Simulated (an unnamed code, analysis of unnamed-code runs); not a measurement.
# V_O (F centre) in MgO (Fm-3m), charge +1, part 2 of 2

Wanted: the geometry of V_O (F centre) at charge +1 in MgO (Fm-3m), and the states that it brings. We take a cell of 64 host atoms with 1 O taken out.

unnamed code; plane-wave PAW DFT, PBEsol; relaxation and single points of a defect supercell at fixed charge in a uniform background.

So far: Set-up; Relaxing the atoms, PBEsol.

### Step 3. Single point on the relaxed structure

Level of this step: plane-wave PAW DFT, PBEsol; single point of a charged defect supercell on the structure relaxed with PBEsol (unnamed code).

This run also reports how far each state near the gap is spread, and the spin density at the nuclei.

qp1_M1.point/input.yaml

```yaml
crystal:
  checkpoint: "../qp1_M1.relax_smeared.run"
  host: checkpoint
total_charge: 1
basis:
  ecutwfc: 420
  xc_grid: 2
hamiltonian:
  xc: pbesol
kpoints:
  mp_grid: { grid: [1, 1, 1] }
magnetization:
  spin_polarized: true
  initial_magnetization: 1
  spin_locking: { lock_magnetization: hard }
scf:
  occupations: { method: fermi_dirac, width: 0.01 }
  max_iter: 60
output:
  forces: true
  eigenvalues: true
  charged_corrections:
    epsilon: 3.25
    static_epsilon: 10.37
    defect_position: [0.25, 0.5, 0.5]
  eigenstates: { localisation: true }
  populations: true
  efg: {}
  band_densities: [{ bands: [v1, v1] }, { bands: [c1, c1] }]
  write_density: true
  write_potential: true
  volumetric_format: npy
  elf: true
checkpoint:
  read: "../qp1_M1.relax_smeared.run"
  write: "../qp1_M1.point.run"
  compress: false
  write_wavefunctions: false
  write_every: 100000
```

Command:

```bash
$ dft run input.yaml --threads 4 --pin off --max-ram 7536MiB --backend cpu --events-out ev --progress --plain --runs-dir out
```

Numbers of over 12 decimals in the logs are rounded to 6 here.

Log:

```text
[...]
Warning: the atoms were moved onto the symmetric positions of the space group found under crystal.symmetry.tolerance 1.0e-5 (fractional; [...]
Warning: checkpoint.read: the run can stay near the saved state's solution: 44 site(s) moved relative to the saved geometry (max |Δs| = 2.516e-6 fractional); [...]
crystal.checkpoint: the structure is that of <dir>, a `relax` run, at its step 5: its result, under pbesol at a charge of 1 e; 63 atoms read, 0 with a starting moment; crystal.structure_sha256 for this input is
[...]
Crystal: 63 atoms, lattice volume = 598.823 Å³
Basis set: ecut = 420 eV, 11753 PW (Γ), exchange–correlation on 120×120×120 points (8 copies of the dense FFT grid, shifted against one another)
Bands: 316, of which v1, the nominal top of the filled ones, is band 253 counted from 1 (252 counted from 0)
Symmetry: 48 space group operations
[...]
k-points: 1
[...]
Starting moments: Σ|m| = 1 μB on 63 of 63 sites; this step starts from the density that it was given
[...]
iter 1 solved again at ethr=1.69e-8 eV; its pass at ethr=3.10e-3 eV (dr2=8.52e-5 eV) is discarded
[...]
SCF iter   2: F=-78673.040683 eV  HF=-78673.040683 eV  |F-HF|=1.38e-9  |Δ(HF+E_count)|=   1.24e-5  Δρ=4.28e-7 (↑3.56e-7 ↓4.28e-7)  dr2=2.76e-9  dr2_m=4.81e-11  M=1.000 μB ∫|m|=1.041 μB  ethr=2.12e-12  ⟨swp⟩=11.0  Hψ=4001  notcnv=0
SCF 1 converged in 2 iterations: F = -78673.040683 eV  dr2 = 2.76e-9
[...]
SCF converged after 2 iterations
Magnetization: 1.0000 μB (253.0000 up, 252.0000 down)
Absolute magnetization: 1.0408 μB (∫|ρ↑−ρ↓|, with the PAW one-centre terms)
[...]
Per-site moments (μB) at R_I (Å): [(0.000296862, 0.866918), (6.681865999741693e-5, 0.868994), (0.00119612, 0.863688), [... 60 left out ...]
Free energy (F): -78673.040683 eV
[...]
Internal energy: -78673.040683 eV  (E = F + TS)
E sigma→0 (E₀):  -78673.040683 eV
Fermi energy:    10.265734 (↑ 11.300629, ↓ 9.376611) eV
[...]
--- Forces (eV/Å), atoms counted from 1 ---
  atom   1  Mg    -0.00001832     0.00000000     0.00000000
  atom   2  Mg    -0.00011536    -0.00011536    -0.00011536
  [... 9 atoms left out ...]
  atom  12  Mg     0.00000000     0.00070485     0.00000000
  [... 6 atoms left out ...]
  atom  19  Mg     0.00000000     0.00000000     0.00070485
  [... 4 atoms left out ...]
  atom  24  O      0.00000000    -0.00031907     0.00031907
  atom  25  Mg     0.00070485    -0.00000000     0.00000000
  [... 1 atom left out ...]
  atom  27  Mg     0.00000000     0.00000000    -0.00070485
  atom  28  Mg     0.00000000    -0.00070485    -0.00000000
  atom  29  O      0.00031907     0.00000000    -0.00031907
  atom  30  O      0.00031907    -0.00031907     0.00000000
  atom  31  O      0.00000000    -0.00031907    -0.00031907
  [... 24 atoms left out ...]
  atom  56  Mg    -0.00070485    -0.00000000    -0.00000000
  [... 7 atoms left out ...]
  max |Σ_I F_I| component: 6.10e-19 eV/Å
--- PAW observables at the nuclei: V_zz in 10²¹ V/m², potentials from the cell's mean, atoms counted from 1 ---
  [... 22 lines on atoms farther from the defect left out ...]
  atom  12  Mg V_zz =    +1.178989   η = 0.0000   by run symmetry: allowed
            electrostatic potential = -1104.194984 V   contact ρ = 7762.457196 e/Å³   contact ρ_s (e/Å³): all electrons +0.342463, valence +0.338315
  [... 12 lines on atoms farther from the defect left out ...]
  atom  19  Mg V_zz =    +1.178989   η = 0.0000   by run symmetry: allowed
[...]
atom  24  O  V_zz =    +1.139801   η = 0.4935   by run symmetry: allowed
[...]
atom  25  Mg V_zz =    +1.178989   η = 0.0000   by run symmetry: allowed
[...]
atom  27  Mg V_zz =    +1.178989   η = 0.0000   by run symmetry: allowed
[...]
atom  28  Mg V_zz =    +1.178989   η = 0.0000   by run symmetry: allowed
[...]
atom  29  O  V_zz =    +1.139801   η = 0.4935   by run symmetry: allowed
[...]
atom  30  O  V_zz =    +1.139801   η = 0.4935   by run symmetry: allowed
[...]
atom  31  O  V_zz =    +1.139801   η = 0.4935   by run symmetry: allowed
[...]
atom  56  Mg V_zz =    +1.178989   η = 0.0000   by run symmetry: allowed
[...]
--- Charged-cell corrections in eV (Makov–Payne, q = +1.000 e, ε = 3.250 of the electrons, 10.370 with the ions) ---
[...]
E_corr1          = +0.745722  (monopole, q²α_M/2εL)
  F Makov-Payne    = n/a  (the rows are of the electrons' constant alone; dft place-levels tells what screens the charge)
[...]
--- Band table (eV) ---
[...]
--- Löwdin populations: 63 sites ---
  site symbol       q [e]    m [muB]
     0     Mg      8.4722     0.0028
     1     Mg      8.4704     0.0002
  [... 9 atoms left out ...]
    11     Mg      8.5370     0.0722
  [... 6 atoms left out ...]
    18     Mg      8.5370     0.0722
  [... 4 atoms left out ...]
    23      O      7.3696     0.0166
    24     Mg      8.5370     0.0722
  [... 1 atom left out ...]
    26     Mg      8.5370     0.0722
    27     Mg      8.5370     0.0722
    28      O      7.3696     0.0166
    29      O      7.3696     0.0166
    30      O      7.3696     0.0166
  [... 24 atoms left out ...]
    55     Mg      8.5370     0.0722
  [... 7 atoms left out ...]
  spilling = 0.009883 (of n_electrons = 505.000000)
--- Band densities, each state counted as filled ---
  window                                       electrons  max residual (eV)  cut levels
  bands: [v1, v1]                    1.000000 + 1.000000             2.6e-5           0
  bands: [c1, c1]                    1.000000 + 1.000000             6.5e-5           0
```

It took 9.1 s on 4 threads of AMD EPYC 7B13 (Zen 3), shared host; peak memory 1.3 GiB.

States next to the filling edge at the first k-point, on the run's own zero (eigenstates.tsv). The participation number counts the atoms that a state is spread over, of 63; bands count from 0.

| spin | band | energy (eV) | occupation | participation | largest share on | share |
| --- | --- | --- | --- | --- | --- | --- |
| down | 246 | 7.287 | 1.00 | 16.7 | O6 | 0.09 |
| down | 247 | 7.287 | 1.00 | 18.5 | O5 | 0.09 |
| down | 248 | 7.287 | 1.00 | 19.3 | O13 | 0.08 |
| down | 249 | 7.847 | 1.00 | 33.1 | O38 | 0.04 |
| down | 250 | 7.847 | 1.00 | 32.9 | O38 | 0.04 |
| down | 251 | 7.847 | 1.00 | 33.0 | O38 | 0.04 |
| down | 252 | 10.895 | 0.00 | 17.0 | Mg12 | 0.09 |
| down | 253 | 13.172 | 0.00 | 58.0 | Mg12 | 0.03 |
| down | 254 | 14.973 | 0.00 | 19.6 | Mg25 | 0.11 |
| down | 255 | 14.973 | 0.00 | 20.5 | Mg12 | 0.11 |
| down | 256 | 14.973 | 0.00 | 21.6 | Mg19 | 0.08 |
| up | 247 | 7.283 | 1.00 | 21.8 | O5 | 0.07 |
| up | 248 | 7.283 | 1.00 | 19.5 | O13 | 0.09 |
| up | 249 | 7.840 | 1.00 | 32.8 | O38 | 0.04 |
| up | 250 | 7.840 | 1.00 | 33.0 | O38 | 0.04 |
| up | 251 | 7.840 | 1.00 | 32.5 | O38 | 0.04 |
| up | 252 | 9.636 | 1.00 | 14.4 | Mg12 | 0.10 |
| up | 253 | 12.965 | 0.00 | 62.2 | O38 | 0.02 |
| up | 254 | 14.418 | 0.00 | 14.8 | Mg25 | 0.14 |
| up | 255 | 14.418 | 0.00 | 14.0 | Mg12 | 0.15 |
| up | 256 | 14.418 | 0.00 | 12.6 | Mg19 | 0.17 |
| up | 257 | 15.649 | 0.00 | 57.7 | O5 | 0.02 |

Under PBEsol at the zone centre alone, the highest filled state is spin up, spread over 14 of 63 atoms, and the lowest empty one, 1.26 eV above it, is spin down, spread over 17 of 63 atoms.

Löwdin populations of the atoms near the centre, and their excess over far atoms of the same element, which can also hold differences between inequivalent host sites (the log counts sites from 0):

| atom | distance from the centre (Å) | electrons | excess |
| --- | --- | --- | --- |
| Mg28 | 2.20 | 8.537 | 0.066 |
| Mg25 | 2.20 | 8.537 | 0.066 |
| Mg27 | 2.20 | 8.537 | 0.066 |
| Mg19 | 2.21 | 8.537 | 0.066 |
| Mg56 | 2.21 | 8.537 | 0.066 |
| Mg12 | 2.21 | 8.537 | 0.066 |
| O30 | 2.94 | 7.370 | -0.002 |
| O31 | 2.94 | 7.370 | -0.002 |

The atoms' spheres hold 0.23 of the 1 μB, none over 0.02 μB.

Contact couplings A = (2/3) μ0 ge μB gN μN ρs / (2S h), for each element's most abundant magnetic isotope:

| atom | isotope | distance from the centre (Å) | contact spin density (e/Å³) | A (MHz) |
| --- | --- | --- | --- | --- |
| O8 | 17O | 2.95 | 0.223 | -20.0 |
| O14 | 17O | 2.95 | 0.223 | -20.0 |
| O16 | 17O | 2.95 | 0.223 | -20.0 |
| O21 | 17O | 2.95 | 0.223 | -20.0 |
| O24 | 17O | 2.95 | 0.223 | -20.0 |
| O29 | 17O | 2.94 | 0.223 | -20.0 |
| O30 | 17O | 2.94 | 0.223 | -20.0 |
| O31 | 17O | 2.94 | 0.223 | -20.0 |
| O45 | 17O | 2.96 | 0.223 | -20.0 |
| O52 | 17O | 2.95 | 0.223 | -20.0 |

Spin density in the ac plane at fractional y = 0.500, through the centre, with atoms of Mg and O within 0.45 Å of it.

Ten even steps from '0' (-0.001 e/Å³) to '9' (0.083 e/Å³), each cell a mean:
```
000000000000000000000000
000000000000000000000000
000000000000000000000000
000000000000000000000000
000000000000000000000000
220000000012100000000000
430000000014200000000000
100012221001100000000000
000235543100000000000000
002357765310000000000000
013579986420000000000000
013689997520000000000000
013689987520000000000000
002468876310000000000000
001246654200000000000000
000123332000000000000000
310001110003200000000000
330000000014200000000000
000000000000000000000001
000000000000000000000000
000000000000000000000000
000000000000000000000000
000000000000000000000000
000000000000000000000000
```
Columns run along a (8.4 Å), rows up along c (8.4 Å). Atoms in or near the plane, at fractional coordinates: Mg at (0.00, 0.00), Mg at (0.25, 0.24), O at (0.00, 0.25), O at (0.25, 0.00), Mg at (0.99, 0.50), Mg at (0.25, 0.76), O at (0.00, 0.75), Mg at (0.50, 0.00), Mg at (0.75, 0.25), O at (0.50, 0.25), O at (0.75, 0.00), Mg at (0.51, 0.50), Mg at (0.75, 0.75), O at (0.50, 0.75) and more.

ELF in the ac plane at fractional y = 0.500, through the centre, with atoms of Mg and O within 0.45 Å of it. It is the smooth field of the valence electrons, not physical close to the nuclei.

Values, 13 rows by 16 columns, each cell a mean:
```
0.31 0.13 0.52 0.77 0.73 0.72 0.16 0.27 0.31 0.13 0.52 0.77 0.73 0.71 0.17 0.28
0.38 0.25 0.16 0.31 0.34 0.22 0.18 0.36 0.37 0.23 0.17 0.33 0.36 0.23 0.16 0.34
0.72 0.72 0.17 0.32 0.33 0.16 0.53 0.76 0.72 0.70 0.15 0.29 0.32 0.14 0.50 0.77
0.62 0.76 0.21 0.31 0.34 0.16 0.61 0.72 0.64 0.76 0.17 0.32 0.34 0.16 0.55 0.75
0.57 0.47 0.22 0.17 0.18 0.17 0.37 0.56 0.55 0.37 0.13 0.22 0.25 0.15 0.24 0.51
0.25 0.10 0.41 0.80 0.83 0.63 0.13 0.19 0.27 0.12 0.44 0.77 0.77 0.64 0.13 0.24
0.35 0.16 0.49 0.92 0.94 0.76 0.12 0.35 0.31 0.24 0.54 0.71 0.57 0.75 0.20 0.34
0.21 0.14 0.35 0.64 0.66 0.49 0.17 0.17 0.22 0.10 0.33 0.67 0.71 0.51 0.11 0.18
0.74 0.62 0.21 0.13 0.17 0.11 0.48 0.72 0.73 0.55 0.12 0.16 0.21 0.09 0.36 0.70
0.54 0.77 0.21 0.35 0.33 0.19 0.61 0.68 0.57 0.77 0.18 0.34 0.32 0.19 0.57 0.72
0.77 0.63 0.13 0.24 0.28 0.11 0.44 0.76 0.76 0.61 0.12 0.21 0.26 0.09 0.41 0.75
0.23 0.13 0.25 0.51 0.54 0.39 0.12 0.20 0.22 0.12 0.27 0.54 0.57 0.40 0.12 0.19
0.33 0.17 0.57 0.73 0.62 0.76 0.18 0.33 0.33 0.18 0.57 0.73 0.62 0.75 0.19 0.33
```
Columns run along a (8.4 Å), rows up along c (8.4 Å). Atoms in or near the plane, at fractional coordinates: Mg at (0.00, 0.00), Mg at (0.25, 0.24), O at (0.00, 0.25), O at (0.25, 0.00), Mg at (0.99, 0.50), Mg at (0.25, 0.76), O at (0.00, 0.75), Mg at (0.50, 0.00), Mg at (0.75, 0.25), O at (0.50, 0.25), O at (0.75, 0.00), Mg at (0.51, 0.50), Mg at (0.75, 0.75), O at (0.50, 0.75) and more.

Valence density in the ac plane at fractional y = 0.500, through the centre, with atoms of Mg and O within 0.45 Å of it. It is the smooth field of the valence electrons, not physical close to the nuclei.

Values in e/Å³, 13 rows by 16 columns, each cell a mean:
```
 7  1  0  2  3  1  0  4  7  1  0  2  3  1  0  4
 0  0  0  0  1  0  0  0  0  0  0  0  0  0  0  0
 4  1  0  7 11  1  0  3  3  1  0  5  9  1  0  2
 5  1  0  5  9  1  1  4  5  1  0  7 12  1  1  3
 1  0  0  0  0  0  0  1  1  0  0  0  0  0  0  1
 3  0  0  0  0  0  0  1  4  1  0  2  2  1  0  3
13  1  0  0  0  0  0  6 18  3  1  4  6  1  1 13
 1  0  0  0  0  0  0  0  1  0  0  1  1  0  0  1
 2  1  0  0  1  0  0  1  1  0  0  1  1  0  0  1
 6  2  0  8 15  1  1  4  6  1  0  9 17  1  1  4
 2  1  0  3  5  1  0  2  2  1  0  2  4  0  0  1
 0  0  0  1  1  0  0  0  0  0  0  1  1  0  0  0
13  1  1  4  5  1  0  7 14  1  1  3  5  1  0  8
```
Columns run along a (8.4 Å), rows up along c (8.4 Å). Atoms in or near the plane, at fractional coordinates: Mg at (0.00, 0.00), Mg at (0.25, 0.24), O at (0.00, 0.25), O at (0.25, 0.00), Mg at (0.99, 0.50), Mg at (0.25, 0.76), O at (0.00, 0.75), Mg at (0.50, 0.00), Mg at (0.75, 0.25), O at (0.50, 0.25), O at (0.75, 0.00), Mg at (0.51, 0.50), Mg at (0.75, 0.75), O at (0.50, 0.75) and more.

From the caveats of place-levels on the PBEsol run of this state at the zone centre alone, each cut to its opening words:

- charge +1 (1 μB): its only k-point is the zone centre, where a defect's energies can be off by tenths of an eV or more
- charge +1 (1 μB): flagged: stability check not made

### Step 4. Summary of results

```yaml
charge: +1
total_moment: 1.00 μB, locked in the input
energy_gained_in_the_first_finished_relaxation_of_this_state_as_set_up: 1.47 eV, from the randomly displaced start
largest_displacement_from_the_ideal_sites: 0.10 Å
atoms_nearest_to_the_centre: Mg 2.20, Mg 2.20, Mg 2.20, Mg 2.21, Mg 2.21, Mg 2.21 Å
correction_by_place_levels_image_charge_and_alignment_pbesol: 0.08 eV
highest_filled_state_at_the_first_k_point: spin up, spread over 14 of 63 atoms
lowest_empty_state_at_the_first_k_point: 1.26 eV above it, spin down, spread over 17 of 63 atoms
largest_contact_hyperfine_coupling: -20 MHz (17O, O8)
```

**Reading.** At charge +1 the cell relaxes by 1.47 eV from its start (a figure that depends in part on that start) in its first finished relaxation; after the last one (PBEsol) atoms stand up to 0.10 Å from the ideal sites; at the first k-point the highest filled state is spread over 14 of 63 atoms and the lowest empty one lies 1.26 eV above it. place-levels (PBEsol) holds charge +1 at 1 μB, and puts (+1/0) at 2.34 eV above the valence top, with a gap of 4.61 eV. The energy fell by 1.472 eV from the randomly displaced start; against the sites as typed, Mg12 ends farthest off, by 0.10 Å, once the mean shift is taken out. Against a neutral run at the same places, place-levels reads the difference in charge as narrow (1.43 Å where it is widest against the cell, wide from 1.46 Å); the carrier so read can be that of either run. What this leaves open: sampling at the zone centre alone can move energies of charged and open-shell states by tenths of an eV or more in cells of this size; the images are only 8.4 Å apart; PBEsol makes the gap too small and tends to spread out bound carriers.

[Logs are printed without paths, hosts, clocks, repeated set-up lines and the standing remarks that a program may print on its own settings, such as how far it seeks lower states.]

[Hosts, paths, dates, database ids (printed as entryN), source tags and the programs' standing remarks are cut or masked in the printed files.]

[A defect's name tells the site on which it was built; relaxed atoms can leave that site.]

[For some hosts the program warned that the k-mesh of the response run may be too coarse for force constants and the static dielectric constant; such warnings are not shown here.]
